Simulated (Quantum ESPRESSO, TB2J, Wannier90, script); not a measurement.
# MnO: a test of exchange couplings that could not be completed, part 2 of 2

Aim: exchange couplings of MnO from a Wannier model, and a test of them on the energies of other orders.

Quantum ESPRESSO, Wannier90 and TB2J; PBE, plane waves, collinear spins.

So far. Step 2 (The magnetic state): The run ends ferromagnetic, in the typed pattern.

## Step 7: Couplings by TB2J

Started as:

```
OMP_NUM_THREADS=1 wann2J.py --posfile POSCAR --efermi 13.4431 --kmesh 9 9 9 --elements Mn --prefix_up w_up --prefix_down w_dn --emin -21.5 --nz 60 --rcut 8 --np 1 --output_path TB2J_results > tb2j.out
```

Numbers of over 12 decimals in the logs are rounded to 6 here.

Output:

```text
TB2J version 0.9.22
Copyright (C) 2018-2026  TB2J group.
This software is distributed with the 2-Clause BSD License, without any warranty. For more details, see the LICENSE file delivered with this software.
Reading atomic structure from file ./POSCAR.
Reading Wannier90 hamiltonian: spin up.
Reading Wannier90 hamiltonian: spin down.
Starting to calculate exchange.
Using CPU for calculation.
starting to prepare eigenvalues and eigenvectors for 729 k-points...
Finished preparing eigenvalues and eigenvectors.
starting to prepare eigenvalues and eigenvectors for 729 k-points...
Finished preparing eigenvalues and eigenvectors.
A gap is found at -20.703669, set emin to it.
Green's function Calculation started.
All calculation finished. The results are in TB2J_results directory.
```

The first shells as TB2J gives them (meV; mean, least and largest), not tested:

| pair | distance (Å) | pairs | mean | least | largest |
| --- | --- | --- | --- | --- | --- |
| Mn-Mn | 3.144 | 12 | -5.55 | -5.64 | -5.46 |
| Mn-Mn | 4.446 | 6 | -5.02 | -5.02 | -5.02 |
| Mn-Mn | 5.445 | 24 | -0.0211 | -0.0319 | 0.0019 |
| Mn-Mn | 6.288 | 12 | 0.00298 | -0.0172 | 0.0231 |
| Mn-Mn | 7.030 | 24 | -0.141 | -0.196 | -0.0857 |

## Step 8: Order ferro +

Input file order.in:

```
&control
  calculation = 'scf', prefix = 'w', outdir = './tmp', pseudo_dir = './pseudo'
/
&system
  ibrav = 0, nat = 2, ntyp = 2
  ecutwfc = 98
  occupations = 'smearing', smearing = 'fd', degauss = 0.003675
  nspin = 2
  starting_magnetization(1) = 0.450
/
&electrons
  conv_thr = 1e-07, mixing_beta = 0.25, mixing_mode = 'local-TF', electron_maxstep = 100
/
CELL_PARAMETERS angstrom
 0.00000000 2.22300000 2.22300000
 2.22300000 0.00000000 2.22300000
 2.22300000 2.22300000 0.00000000
ATOMIC_SPECIES
 Mn 1.0 Mn.upf
 O 1.0 O.upf
ATOMIC_POSITIONS crystal
 Mn 0.00000000 0.00000000 0.00000000
 O 0.50000000 0.50000000 0.50000000
K_POINTS automatic
 12 12 12 0 0 0
```

Started as:

```
OMP_NUM_THREADS=1 mpirun -n 4 pw.x -nk 4 -in order.in > order.out
```

Output:

```text
[excerpt: banner, timings and solver notes left out]
[banner, memory and clock lines left out]
     bravais-lattice index     =            0
     lattice parameter (alat)  =       5.9409  a.u.
     unit-cell volume          =     148.2672 (a.u.)^3
     number of atoms/cell      =            2
     number of atomic types    =            2
     number of electrons       =        21.00
[...]
xc contribution           =     -45.20643469 Ry
     ewald contribution        =    -165.77564249 Ry
     total magnetization       =     4.85 Bohr mag/cell
     absolute magnetization    =     4.85 Bohr mag/cell
     convergence has been achieved in  10 iterations
     XML data file, charge density, pseudopotentials, collected wavefunctions
                                        0.00s GPU  (    1128 calls)
                                        0.00s GPU  (    1128 calls)
[key lines of the parts left out:]
!    total energy              =    -250.94111943 Ry
the Fermi energy is    13.3934 ev
```

Elapsed: 21 s, on 4 MPI ranks; 85 s of CPU time.

The run ends ferromagnetic, with a largest moment of 4.11 μB and 0.003 eV an atom from the first run.

## Step 9: Order antiferro q=(0,0,1/2) +−

Input file order.in:

```
&control
  calculation = 'scf', prefix = 'w', outdir = './tmp', pseudo_dir = './pseudo'
/
&system
  ibrav = 0, nat = 4, ntyp = 3
  ecutwfc = 98
  occupations = 'smearing', smearing = 'fd', degauss = 0.003675
  nspin = 2
  starting_magnetization(1) = 0.450
  starting_magnetization(2) = -0.450
/
&electrons
  conv_thr = 1e-07, mixing_beta = 0.25, mixing_mode = 'local-TF', electron_maxstep = 100
/
CELL_PARAMETERS angstrom
 0.00000000 2.22300000 2.22300000
 2.22300000 0.00000000 2.22300000
 4.44600000 4.44600000 0.00000000
ATOMIC_SPECIES
 Mn1 1.0 Mn.upf
 Mn2 1.0 Mn.upf
 O 1.0 O.upf
ATOMIC_POSITIONS crystal
 Mn1 0.00000000 0.00000000 0.00000000
 Mn2 0.00000000 0.00000000 0.50000000
 O 0.50000000 0.50000000 0.25000000
 O 0.50000000 0.50000000 0.75000000
K_POINTS automatic
 12 12 6 0 0 0
```

Output:

```text
[excerpt: banner, timings and solver notes left out]
[banner, memory and clock lines left out]
     bravais-lattice index     =            0
     lattice parameter (alat)  =       5.9409  a.u.
     unit-cell volume          =     296.5343 (a.u.)^3
     number of atoms/cell      =            4
     number of atomic types    =            3
     number of electrons       =        42.00
[...]
xc contribution           =     -90.40256361 Ry
     ewald contribution        =    -331.55128498 Ry
     total magnetization       =    -0.00 Bohr mag/cell
     absolute magnetization    =     9.11 Bohr mag/cell
     convergence has been achieved in  13 iterations
     XML data file, charge density, pseudopotentials, collected wavefunctions
                                        0.00s GPU  (    2579 calls)
                                        0.00s GPU  (    2579 calls)
[key lines of the parts left out:]
!    total energy              =    -501.90449297 Ry
the Fermi energy is    13.1489 ev
```

The job ended after 2.2 min (4 MPI ranks).

The run ends antiferromagnetic, with a largest moment of 4.09 μB and -0.072 eV an atom from the first run.

## Step 10: Order antiferro q=(0,1/2,1/2) +−

This run holds the same structure in another cell (b 3.144 → 6.288 Å, c 6.288 → 5.445 Å, α 60.0 → 30.0°, β 60.0 → 54.7°).

Changes to order.in since step 9:

```diff
@@ -16,4 +16,4 @@
  0.00000000 2.22300000 2.22300000
- 2.22300000 0.00000000 2.22300000
- 4.44600000 4.44600000 0.00000000
+ 4.44600000 0.00000000 4.44600000
+ 4.44600000 2.22300000 2.22300000
 ATOMIC_SPECIES
@@ -24,6 +24,6 @@
  Mn1 0.00000000 0.00000000 0.00000000
- Mn2 0.00000000 0.00000000 0.50000000
- O 0.50000000 0.50000000 0.25000000
- O 0.50000000 0.50000000 0.75000000
+ Mn2 0.00000000 0.50000000 0.00000000
+ O 0.50000000 0.00000000 0.50000000
+ O 0.50000000 0.50000000 0.50000000
 K_POINTS automatic
- 12 12 6 0 0 0
+ 12 12 12 0 0 0
```

Output:

```text
[excerpt: banner, timings and solver notes left out]
[banner, memory and clock lines left out]
     bravais-lattice index     =            0
     lattice parameter (alat)  =       5.9409  a.u.
     unit-cell volume          =     296.5343 (a.u.)^3
     number of atoms/cell      =            4
     number of atomic types    =            3
     number of electrons       =        42.00
[...]
xc contribution           =     -90.41382942 Ry
     ewald contribution        =    -331.55128498 Ry
     total magnetization       =    -0.00 Bohr mag/cell
     absolute magnetization    =     9.41 Bohr mag/cell
     convergence has been achieved in  11 iterations
     XML data file, charge density, pseudopotentials, collected wavefunctions
                                        0.00s GPU  (    4305 calls)
                                        0.00s GPU  (    4305 calls)
[key lines of the parts left out:]
!    total energy              =    -501.89430253 Ry
the Fermi energy is    13.5623 ev
```

Wall time 6.7 min (4 MPI ranks).

The run ends antiferromagnetic, with a largest moment of 4.14 μB and -0.038 eV an atom from the first run.

## Step 11: Outcome

```yaml
test_of_the_couplings: not completed
```

In words: The Wannier model misses the run's bands near the Fermi energy by more than the limits of 50 meV r.m.s. or 400 meV, so its couplings aren't tested.

[Logs and program files are shortened in this print: banners, set-up blocks, solver, clock and traceback lines can be left out without a mark of their own.]

[Logs are printed without paths, hosts, clocks, repeated set-up lines and the standing remarks that a program may print on its own settings, such as how far it seeks lower states.]

[Hosts, paths, dates, database ids (printed as entryN), source tags and the programs' standing remarks are cut or masked in the printed files.]

[Where a cell is said to come from a database of computed structures, the database is the Materials Project.]

[Lattice constants of own cells that a recipe calls measured were typed without a cited source.]

[This study's Quantum ESPRESSO runs used version 7.5.]
